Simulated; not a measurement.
## Be_i (9-fold void) in Be3N2 (P6_3/mmc), charge +1

Wanted: the geometry of Be_i (9-fold void) at charge +1 in Be3N2 (P6_3/mmc), and the states that it brings. We take a cell of 120 host atoms with 1 Be put in.

Program: an electronic-structure code. Level of theory: plane-wave PAW DFT, PBEsol; relaxation and single points of a defect supercell at fixed charge in a uniform background. Results are calculated unless marked as measured.

## (1) The structure

The cell holds 121 atoms: 73 Be and 48 N. Its edges and angles: a = 9.829 Å, b = 9.829 Å, c = 9.710 Å, α = 90.0°, β = 90.0°, γ = 120.0°. It derives from Be3N2 (space group P6_3/mmc). Nearest the centre at fractional (0.500, 0.833, 0.836): Be121 at 0.00 Å, N118 at 1.84 Å, Be107 at 1.84 Å, Be48 at 1.84 Å, N60 at 1.84 Å, N89 at 1.84 Å, Be76 at 1.84 Å, Be97 at 1.84 Å. The cell carries charge +1.

The host's dielectric constants go in as inputs: (4.54, 4.54, 5.47) for the electrons alone, (11.71, 11.71, 32.82) with the ions, from a response run on this crystal (DFPT, PBEsol) at that run's own cell.

The cell's shortest repeat is 9.7 Å.

The total moment is held at 1 μB.

## (2) Relaxing the atoms, PBEsol

Each atom starts 0.05 Å or so off its site in a random direction: a symmetric start keeps its symmetry, and would miss off-centre moves and Jahn–Teller distortions. Forces are taken at one point at (¼, ¼, ¼). The cell holds 1 electron fewer than the neutral one, with a uniform background that keeps it neutral on the whole. The electron count is odd, so at least one spin is unpaired; this run locks the moment at 1 μB.

Contents of qp1_M1.relax/input.yaml:

```yaml
crystal:
  lattice:
    - [8.51188336, 4.91433815, 0.0]
    - [-8.51188336, 4.91433815, 0.0]
    - [0.0, 0.0, 9.71005664]
  atoms:
    - { symbol: Be, position: [0.0, 0.33333333, 0.07824696] }
    - { symbol: Be, position: [0.16666667, 0.16666667, 0.07824696] }
    - { symbol: Be, position: [0.33333333, 0.0, 0.07824696] }
    - { symbol: Be, position: [0.0, 0.16666667, 0.57824696] }
    - { symbol: Be, position: [0.16666667, 0.0, 0.57824696] }
    - { symbol: Be, position: [0.33333333, 0.33333333, 0.57824696] }
    - { symbol: Be, position: [0.0, 0.16666667, 0.92175304] }
    - { symbol: Be, position: [0.16666667, 0.0, 0.92175304] }
    - { symbol: Be, position: [0.33333333, 0.33333333, 0.92175304] }
    - { symbol: Be, position: [0.0, 0.33333333, 0.42175304] }
    - { symbol: Be, position: [0.16666667, 0.16666667, 0.42175304] }
    - { symbol: Be, position: [0.33333333, 0.0, 0.42175304] }
    - { symbol: Be, position: [0.0, 0.0, 0.25] }
    - { symbol: Be, position: [0.16666667, 0.33333333, 0.25] }
    - { symbol: Be, position: [0.33333333, 0.16666667, 0.25] }
    - { symbol: Be, position: [0.0, 0.0, 0.75] }
    - { symbol: Be, position: [0.16666667, 0.33333333, 0.75] }
    - { symbol: Be, position: [0.33333333, 0.16666667, 0.75] }
    - { symbol: "N", position: [0.0, 0.0, 0.0] }
    - { symbol: "N", position: [0.16666667, 0.33333333, 0.0] }
    - { symbol: "N", position: [0.33333333, 0.16666667, 0.0] }
    - { symbol: "N", position: [0.0, 0.0, 0.5] }
    - { symbol: "N", position: [0.16666667, 0.33333333, 0.5] }
    - { symbol: "N", position: [0.33333333, 0.16666667, 0.5] }
    - { symbol: "N", position: [0.0, 0.33333333, 0.25] }
    - { symbol: "N", position: [0.16666667, 0.16666667, 0.25] }
    - { symbol: "N", position: [0.33333333, 0.0, 0.25] }
    - { symbol: "N", position: [0.0, 0.16666667, 0.75] }
    - { symbol: "N", position: [0.16666667, 0.0, 0.75] }
    - { symbol: "N", position: [0.33333333, 0.33333333, 0.75] }
    - { symbol: Be, position: [0.0, 0.83333333, 0.07824696] }
    - { symbol: Be, position: [0.16666667, 0.66666667, 0.07824696] }
    - { symbol: Be, position: [0.33333333, 0.5, 0.07824696] }
    - { symbol: Be, position: [0.0, 0.66666667, 0.57824696] }
    - { symbol: Be, position: [0.16666667, 0.5, 0.57824696] }
    - { symbol: Be, position: [0.33333333, 0.83333333, 0.57824696] }
    - { symbol: Be, position: [0.0, 0.66666667, 0.92175304] }
    - { symbol: Be, position: [0.16666667, 0.5, 0.92175304] }
    - { symbol: Be, position: [0.33333333, 0.83333333, 0.92175304] }
    - { symbol: Be, position: [0.0, 0.83333333, 0.42175304] }
    - { symbol: Be, position: [0.16666667, 0.66666667, 0.42175304] }
    - { symbol: Be, position: [0.33333333, 0.5, 0.42175304] }
    - { symbol: Be, position: [0.0, 0.5, 0.25] }
    - { symbol: Be, position: [0.16666667, 0.83333333, 0.25] }
    - { symbol: Be, position: [0.33333333, 0.66666667, 0.25] }
    - { symbol: Be, position: [0.0, 0.5, 0.75] }
    - { symbol: Be, position: [0.16666667, 0.83333333, 0.75] }
    - { symbol: Be, position: [0.33333333, 0.66666667, 0.75] }
    - { symbol: "N", position: [0.0, 0.5, 0.0] }
    - { symbol: "N", position: [0.16666667, 0.83333333, 0.0] }
    - { symbol: "N", position: [0.33333333, 0.66666667, 0.0] }
    - { symbol: "N", position: [0.0, 0.5, 0.5] }
    - { symbol: "N", position: [0.16666667, 0.83333333, 0.5] }
    - { symbol: "N", position: [0.33333333, 0.66666667, 0.5] }
    - { symbol: "N", position: [0.0, 0.83333333, 0.25] }
    - { symbol: "N", position: [0.16666667, 0.66666667, 0.25] }
    - { symbol: "N", position: [0.33333333, 0.5, 0.25] }
    - { symbol: "N", position: [0.0, 0.66666667, 0.75] }
    - { symbol: "N", position: [0.16666667, 0.5, 0.75] }
    - { symbol: "N", position: [0.33333333, 0.83333333, 0.75] }
    - { symbol: Be, position: [0.5, 0.33333333, 0.07824696] }
    - { symbol: Be, position: [0.66666667, 0.16666667, 0.07824696] }
    - { symbol: Be, position: [0.83333333, 0.0, 0.07824696] }
    - { symbol: Be, position: [0.5, 0.16666667, 0.57824696] }
    - { symbol: Be, position: [0.66666667, 0.0, 0.57824696] }
    - { symbol: Be, position: [0.83333333, 0.33333333, 0.57824696] }
    - { symbol: Be, position: [0.5, 0.16666667, 0.92175304] }
    - { symbol: Be, position: [0.66666667, 0.0, 0.92175304] }
    - { symbol: Be, position: [0.83333333, 0.33333333, 0.92175304] }
    - { symbol: Be, position: [0.5, 0.33333333, 0.42175304] }
    - { symbol: Be, position: [0.66666667, 0.16666667, 0.42175304] }
    - { symbol: Be, position: [0.83333333, 0.0, 0.42175304] }
    - { symbol: Be, position: [0.5, 0.0, 0.25] }
    - { symbol: Be, position: [0.66666667, 0.33333333, 0.25] }
    - { symbol: Be, position: [0.83333333, 0.16666667, 0.25] }
    - { symbol: Be, position: [0.5, 0.0, 0.75] }
    - { symbol: Be, position: [0.66666667, 0.33333333, 0.75] }
    - { symbol: Be, position: [0.83333333, 0.16666667, 0.75] }
    - { symbol: "N", position: [0.5, 0.0, 0.0] }
    - { symbol: "N", position: [0.66666667, 0.33333333, 0.0] }
    - { symbol: "N", position: [0.83333333, 0.16666667, 0.0] }
    - { symbol: "N", position: [0.5, 0.0, 0.5] }
    - { symbol: "N", position: [0.66666667, 0.33333333, 0.5] }
    - { symbol: "N", position: [0.83333333, 0.16666667, 0.5] }
    - { symbol: "N", position: [0.5, 0.33333333, 0.25] }
    - { symbol: "N", position: [0.66666667, 0.16666667, 0.25] }
    - { symbol: "N", position: [0.83333333, 0.0, 0.25] }
    - { symbol: "N", position: [0.5, 0.16666667, 0.75] }
    - { symbol: "N", position: [0.66666667, 0.0, 0.75] }
    - { symbol: "N", position: [0.83333333, 0.33333333, 0.75] }
    - { symbol: Be, position: [0.5, 0.83333333, 0.07824696] }
    - { symbol: Be, position: [0.66666667, 0.66666667, 0.07824696] }
    - { symbol: Be, position: [0.83333333, 0.5, 0.07824696] }
    - { symbol: Be, position: [0.5, 0.66666667, 0.57824696] }
    - { symbol: Be, position: [0.66666667, 0.5, 0.57824696] }
    - { symbol: Be, position: [0.83333333, 0.83333333, 0.57824696] }
    - { symbol: Be, position: [0.5, 0.66666667, 0.92175304] }
    - { symbol: Be, position: [0.66666667, 0.5, 0.92175304] }
    - { symbol: Be, position: [0.83333333, 0.83333333, 0.92175304] }
    - { symbol: Be, position: [0.5, 0.83333333, 0.42175304] }
    - { symbol: Be, position: [0.66666667, 0.66666667, 0.42175304] }
    - { symbol: Be, position: [0.83333333, 0.5, 0.42175304] }
    - { symbol: Be, position: [0.5, 0.5, 0.25] }
    - { symbol: Be, position: [0.66666667, 0.83333333, 0.25] }
    - { symbol: Be, position: [0.83333333, 0.66666667, 0.25] }
    - { symbol: Be, position: [0.5, 0.5, 0.75] }
    - { symbol: Be, position: [0.66666667, 0.83333333, 0.75] }
    - { symbol: Be, position: [0.83333333, 0.66666667, 0.75] }
    - { symbol: "N", position: [0.5, 0.5, 0.0] }
    - { symbol: "N", position: [0.66666667, 0.83333333, 0.0] }
    - { symbol: "N", position: [0.83333333, 0.66666667, 0.0] }
    - { symbol: "N", position: [0.5, 0.5, 0.5] }
    - { symbol: "N", position: [0.66666667, 0.83333333, 0.5] }
    - { symbol: "N", position: [0.83333333, 0.66666667, 0.5] }
    - { symbol: "N", position: [0.5, 0.83333333, 0.25] }
    - { symbol: "N", position: [0.66666667, 0.66666667, 0.25] }
    - { symbol: "N", position: [0.83333333, 0.5, 0.25] }
    - { symbol: "N", position: [0.5, 0.66666667, 0.75] }
    - { symbol: "N", position: [0.66666667, 0.5, 0.75] }
    - { symbol: "N", position: [0.83333333, 0.83333333, 0.75] }
    - { symbol: Be, position: [0.5, 0.833333, 0.835757] }
  host:
    repeats: [2, 2, 1]
    atoms:
      - { symbol: Be, position: [0.0, 0.66666667, 0.07824696] }
      - { symbol: Be, position: [0.33333333, 0.33333333, 0.07824696] }
      # ... 28 more atoms of the perfect host
total_charge: 1
basis:
  ecutwfc: 420
  xc_grid: 2
hamiltonian:
  xc: pbesol
kpoints:
  mp_grid: { grid: [1, 1, 1], shift: [0.25, 0.25, 0.25] }
magnetization:
  spin_polarized: true
  initial_magnetization: 1
  spin_locking: { lock_magnetization: hard }
scf:
  occupations: { method: fixed }
  max_iter: 80
output:
  forces: true
  charged_corrections:
    epsilon: [4.54, 4.54, 5.47]
    static_epsilon: [11.71, 11.71, 32.82]
    defect_position: [0.5, 0.833333, 0.835757]
relax:
  f_tol: 0.02
  max_steps: 80
  random_displacement: { amplitude: 0.05, seed: 5311 }
checkpoint:
  write: "../qp1_M1.relax.run"
  compress: false
  write_wavefunctions: true
  write_every: 100000
```

The run is started by

```sh
dft run input.yaml --threads 4 --pin off --max-ram 7536MiB --backend cpu --events-out ev --progress --plain --runs-dir out
```

Numbers of over 12 decimals in the logs are rounded to 6 here.

The log of the run:

```text
[... repeated set-up lines and file paths are left out, and long positions are rounded to six places ...]
Engine: dft, aarch64-unknown-linux-gnu
Pseudopotentials: kind: paw
Pseudopotential: Be, paw, valence charge 2, recommended cutoff 420 eV (normal), Be.paw
Pseudopotential: N, paw, valence charge 5, recommended cutoff 420 eV (normal), N.paw
Functional definition: PBEsol
  exchange = pbesol_x
  correlation = pbesol_c
Crystal: 121 atoms, lattice volume = 812.349 Å³
Basis set: ecut = 420 eV, 15933 PW (Γ), exchange–correlation on 144×144×144 points (8 copies of the dense FFT grid, shifted against one another)
Bands: 314, of which v1, the nominal top of the filled ones, is band 193 counted from 1 (192 counted from 0)
Symmetry: 1 space group operations
k-points: 1
Non-local potential: Be, projectors of the file, l = 0: 2, l = 1: 2, l = 2: 1
Non-local potential: N, projectors of the file, l = 0: 2, l = 1: 2, l = 2: 1
PAW form: soft (Blöchl's): semilocal exchange-correlation on the pseudo side does not see the compensation charge
PAW frozen core: Be, regenerated for the run's functional, and the local potential with it (the file was generated under x = pbe(κ = 0.804, μ = 0.219515), c = pbe(β = 0.066725))
PAW frozen core: N, regenerated for the run's functional, and the local potential with it (the file was generated under x = pbe(κ = 0.804, μ = 0.219515), c = pbe(β = 0.066725))
PAW one-centre angular grid: Be, 110 points (default); XC on 64 Gauss nodes
PAW one-centre angular grid: N, 110 points (default); XC on 64 Gauss nodes
Initial density: superposition of atomic densities (chi_scale 0.1, normalization cell, long waves kept (reshape's long-wave potential 0.15 eV rms))
Starting moments: Σ|m| = 1 μB on 121 of 121 sites
Initial wavefunctions: pseudopotential atomic-orbital guess
Functional: x = pbesol(κ = 0.804, μ = 0.123457), c = pbesol(β = 0.046)
SCF iter   1: F=—  HF=-24939.872579 eV  |F-HF|=—  |Δ(HF+E_count)|=         —  Δρ=6.01e-2 (↑6.01e-2 ↓6.01e-2)  dr2=1.35e2  dr2_m=1.18e-1  M=1.000 μB ∫|m|=1.001 μB  β_m=0.30  ethr=3.10e-3  ⟨swp⟩=6.0  Hψ=2348  notcnv=0  defer=234
preconditioner: auto → Resta (q_TF=auto, 2.409 Å⁻¹)  ε∞=3.4  [insulator: Δε(μ)=1.168 eV  Ē_g=16.390 eV  n_scr=198 (ndim 8)  ℏωp=25.6 eV  f_vac=0.000  ε∞_Penn≈3.4]
spin=Collinear: Resta preconditioning applied to the charge; magnetization (m = ρ↑ − ρ↓) channel mixes plain (no charge-response kernel on spin).
SCF iter   2: F=—  HF=-24908.209632 eV  |F-HF|=—  |Δ(HF+E_count)|=    3.17e1  Δρ=3.12e-2 (↑3.12e-2 ↓3.12e-2)  dr2=3.72e1  dr2_m=5.38e-2  M=1.000 μB ∫|m|=1.006 μB  β_m=0.45  ethr=3.10e-3  ⟨swp⟩=2.0  Hψ=1038  notcnv=0  defer=232
SCF iter   3: F=—  HF=-24898.242441 eV  |F-HF|=—  |Δ(HF+E_count)|=    9.97e0  Δρ=1.22e-2 (↑1.22e-2 ↓1.22e-2)  dr2=3.08e0  dr2_m=4.81e-3  M=1.000 μB ∫|m|=1.028 μB  β_m=0.70  ethr=3.10e-3  ⟨swp⟩=3.0  Hψ=797  notcnv=0  defer=238
SCF iter   4: F=—  HF=-24897.748074 eV  |F-HF|=—  |Δ(HF+E_count)|=   4.94e-1  Δρ=1.40e-3 (↑1.40e-3 ↓1.38e-3)  dr2=6.47e-2  dr2_m=1.03e-4  M=1.000 μB ∫|m|=1.055 μB  β_m=0.72  ethr=7.99e-4  ⟨swp⟩=2.0  Hψ=649  notcnv=0  defer=238
SCF iter   5: F=—  HF=-24897.751915 eV  |F-HF|=—  |Δ(HF+E_count)|=   3.84e-3  Δρ=5.67e-4 (↑5.67e-4 ↓5.65e-4)  dr2=8.97e-3  dr2_m=1.16e-5  M=1.000 μB ∫|m|=1.058 μB  β_m=0.74  ethr=1.68e-5  ⟨swp⟩=4.0  Hψ=738  notcnv=0  defer=239
SCF iter   6: F=—  HF=-24897.752718 eV  |F-HF|=—  |Δ(HF+E_count)|=   8.03e-4  Δρ=2.06e-4 (↑2.03e-4 ↓2.06e-4)  dr2=9.02e-4  dr2_m=1.46e-6  M=1.000 μB ∫|m|=1.059 μB  β_m=0.77  ethr=2.33e-6  ⟨swp⟩=2.0  Hψ=899  notcnv=0  defer=239
SCF iter   7: F=—  HF=-24897.752837 eV  |F-HF|=—  |Δ(HF+E_count)|=   1.19e-4  Δρ=4.72e-5 (↑4.72e-5 ↓4.48e-5)  dr2=6.37e-5  dr2_m=9.45e-8  M=1.000 μB ∫|m|=1.059 μB  β_m=0.75  ethr=2.34e-7  ⟨swp⟩=2.0  Hψ=757  notcnv=0  defer=239
SCF iter   8: F=-24897.752827 eV  HF=-24897.752833 eV  |F-HF|=5.86e-6  |Δ(HF+E_count)|=   4.60e-6  Δρ=1.75e-5 (↑1.75e-5 ↓1.75e-5)  dr2=9.48e-6  dr2_m=7.14e-9  M=1.000 μB ∫|m|=1.059 μB  ethr=2.60e-9  ⟨swp⟩=3.5  Hψ=1407  notcnv=0
SCF 1 converged in 8 iterations: F = -24897.752827 eV  dr2 = 9.48e-6
  greatest PAW one-centre occupation: 0.790 electrons in one spin orbital (limit 2), on the N atom at site 117 (counted from 0), in its partial waves of l = 0
relax step   1: F+E_penalty+E_count = -24897.75282669 eV  Δ(F+E_penalty+E_count) = +0.000e0 eV  max|allowed force component| = 5.697e0 eV/Å  Δτ_max = 0.0000 Å  (8 SCF iters, dr2 threshold 1.00e-5 eV, accepted)
[...]
relax step   2: F+E_penalty+E_count = -24901.06141319 eV  Δ(F+E_penalty+E_count) = -3.309e0 eV  max|allowed force component| = 3.146e0 eV/Å  Δτ_max = 0.1145 Å  (5 SCF iters, dr2 threshold 1.00e-4 eV, accepted)
relax step   3: F+E_penalty+E_count = -24902.88969058 eV  Δ(F+E_penalty+E_count) = -1.828e0 eV  max|allowed force component| = 1.420e0 eV/Å  Δτ_max = 0.2000 Å  (6 SCF iters, dr2 threshold 1.00e-4 eV, accepted)
relax step   4: F+E_penalty+E_count = -24903.47362213 eV  Δ(F+E_penalty+E_count) = -5.839e-1 eV  max|allowed force component| = 3.822e-1 eV/Å  Δτ_max = 0.2000 Å  (6 SCF iters, dr2 threshold 1.00e-4 eV, accepted)
relax step   5: F+E_penalty+E_count = -24903.51083062 eV  Δ(F+E_penalty+E_count) = -3.721e-2 eV  max|allowed force component| = 1.392e-1 eV/Å  Δτ_max = 0.1061 Å  (6 SCF iters, dr2 threshold 1.06e-5 eV, accepted)
relax step   6: F+E_penalty+E_count = -24903.53953261 eV  Δ(F+E_penalty+E_count) = -2.870e-2 eV  max|allowed force component| = 1.264e-1 eV/Å  Δτ_max = 0.0577 Å  (6 SCF iters, dr2 threshold 1.41e-6 eV, accepted)
relax step   7: F+E_penalty+E_count = -24903.54272172 eV  Δ(F+E_penalty+E_count) = -3.189e-3 eV  max|allowed force component| = 3.747e-2 eV/Å  Δτ_max = 0.0144 Å  (5 SCF iters, dr2 threshold 2.12e-6 eV, accepted)
[...]
relax step   8: F+E_penalty+E_count = -24903.54306111 eV  Δ(F+E_penalty+E_count) = -3.394e-4 eV  max|allowed force component| = 1.673e-2 eV/Å  Δτ_max = 0.0040 Å  (6 SCF iters, accepted)
NSCF: frozen V_eff on 1 k-points
the band table was solved once a step of the walk had ended and its energy, with any forces and stress, was formed, with the checks that follow a solve (3356 applications of the Hamiltonian). They found nothing against the state; [...]
SCF converged after 6 iterations
Stability checked in part: among states of this total moment the steps that led to this state did not find it unstable. No probe was made; neither looks for a lower state of another moment (fixed_total_moment; see scf.lower_state_search)
Magnetization: 1.0000 μB (193.0000 up, 192.0000 down)
Absolute magnetization: 1.0551 μB (∫|ρ↑−ρ↓|, with the PAW one-centre terms)
Spin contamination: 0.0017 ħ² per cell (⟨S²⟩ above its minimum at these occupations)
Per-site moments (μB) at R_I (Å): [(0.000782305, 0.685747), (7.481896562659806e-5, 0.685525), (0.00188296, 0.686842), [... 118 left out ...]
Free energy (F): -24903.543061 eV
Harris-Foulkes:  -24903.543061 eV  (|F-HF|=1.53e-9)
Internal energy: -24903.543061 eV  (E = F + TS)
E sigma→0 (E₀):  -24903.543061 eV
Fermi energy:    10.979366 (↑ 10.979366, ↓ 7.790832) eV
--- Per-component energies (eV) ---
  E_band       = 698.859761
  E_kinetic    = 7991.550297
  E_local      = -9711.034047  (includes V_loc(G=0)·N_el)
  E_nonlocal   = 2522.878132
  E_hartree    = 3093.781292
  E_xc         = -4351.438321
  E_vxc        = -5249.501662  (∫ρ·V_xc dr)
  E_paw        = -10077.812642  (= ΣΔE_a)
  E_vpaw       = -1042.599962  (= ΣTr[D̂ρ^β])
  E_aug_tail   = 0.004619  (compensation charges beyond the density's cutoff)
  E_ewald      = -14373.516921
  E_core_change = 2.044531  (= ΣΔE_core)
  E_smearing   = -0.000000  (= −TS)
  E_closure    = -0.000000  (closes the sum)
  E_deformation_potential = 18.855870  (in the stress; not in F)
  Σ components = -24903.543061   (vs F -24903.543061, Δ=0.00e0)
--- Forces (eV/Å), atoms counted from 1 ---
  atom   1  Be     0.00003622    -0.00083839    -0.00133733
  atom   2  Be    -0.00043100     0.00004320     0.00116008
  [... 36 atoms left out ...]
  atom  39  Be    -0.01023057    -0.00562798     0.00374130
  [... 8 atoms left out ...]
  atom  48  Be     0.00005068    -0.00227406     0.00050709
  [... 11 atoms left out ...]
  atom  60  N      0.00135925     0.00056511     0.00597251
  [... 7 atoms left out ...]
  atom  68  Be     0.00005661     0.01074577     0.00427223
  [... 7 atoms left out ...]
  atom  76  Be    -0.00177725     0.00094561     0.00047827
  [... 12 atoms left out ...]
  atom  89  N      0.00048796    -0.00188314     0.00487523
  [... 7 atoms left out ...]
  atom  97  Be     0.00937885    -0.00502708     0.00400040
  [... 9 atoms left out ...]
  atom 107  Be     0.00141139     0.00061293     0.00005701
  [... 10 atoms left out ...]
  atom 118  N     -0.00157709     0.00094790     0.00499685
  [... 2 atoms left out ...]
  atom 121  Be    -0.00004117    -0.00062006    -0.01673417
  max |Σ_I F_I| component: 6.03e-5 eV/Å
--- Charged-cell corrections in eV (Makov–Payne, q = +1.000 e, ε = [11.710, 11.710, 32.820]) ---
  F (periodic)     = -24903.543061  (uncorrected; the corrections below are reported, never added to it)
  E_corr1          = +0.124288  (monopole, q²α_M/2ε̄L, of the cell on which ε is isotropic)
  F Makov-Payne    = -24903.418773  (F + E_corr1; no measured alignment; for a localised charge, not one spread in a band: unchecked)
  no potential alignment in this run, which stands beside a crystal: run the host's input off dft write-host-input, and read the two finished runs by dft place-levels (neither reads a slab, a wire or a sheet, whose cell leaves a vacuum)
--- Band table (eV) ---
  k-point 0 ↑: bands = ["-8.3191", "-7.9805", "-7.8353", "-7.8026", [... 306 left out ...] "19.5690", "19.5761", "19.7345", "19.7539"]
  k-point 0 ↓: bands = ["-8.2902", "-7.9692", "-7.8286", "-7.7824", [... 306 left out ...] "19.5866", "19.5906", "19.7517", "19.7728"]
--- Relaxed structure (8 steps of the walk, 8 accepted, 0 SCFs on fresh bases) ---
  F+E_penalty+E_count = -24903.54306111 eV   max|allowed force component| = 1.673e-2 eV/Å
  atoms:
    - { symbol: Be, position: [-0.000791, 0.332926, 0.077895] }
    - { symbol: Be, position: [0.166581, 0.166954, 0.079098] }
    [... 36 atoms left out ...]
    - { symbol: Be, position: [0.340313, 0.833567, 0.928526] }
    [... 8 atoms left out ...]
    - { symbol: Be, position: [0.318831, 0.652603, 0.708172] }
    [... 11 atoms left out ...]
    - { symbol: N, position: [0.339019, 0.833621, 0.747724] }
    [... 7 atoms left out ...]
    - { symbol: Be, position: [0.659862, -0.006365, 0.928432] }
    [... 7 atoms left out ...]
    - { symbol: Be, position: [0.499834, 0.014666, 0.708077] }
    [... 12 atoms left out ...]
    - { symbol: N, position: [0.660766, -0.005462, 0.747634] }
    [... 7 atoms left out ...]
    - { symbol: Be, position: [0.499797, 0.674029, 0.928534] }
    [... 9 atoms left out ...]
    - { symbol: Be, position: [0.680907, 0.833613, 0.708104] }
    [... 10 atoms left out ...]
    - { symbol: N, position: [0.499856, 0.672788, 0.747735] }
    [... 2 atoms left out ...]
    - { symbol: Be, position: [0.499868, 0.833635, 0.789786] }
```

The job ended after 3.4 min (4 threads of Arm Neoverse V1, shared host; peak memory 2.9 GiB).

[end of part 1 of 2]

[Logs are printed without paths, hosts, clocks, repeated set-up lines and the standing remarks that a program may print on its own settings, such as how far it seeks lower states.]

[Hosts, paths, dates, database ids (printed as entryN), source tags and the programs' standing remarks are cut or masked in the printed files.]

[A defect's name tells the site on which it was built; relaxed atoms can leave that site.]

[For some hosts the program warned that the k-mesh of the response run may be too coarse for force constants and the static dielectric constant; such warnings are not shown here.]
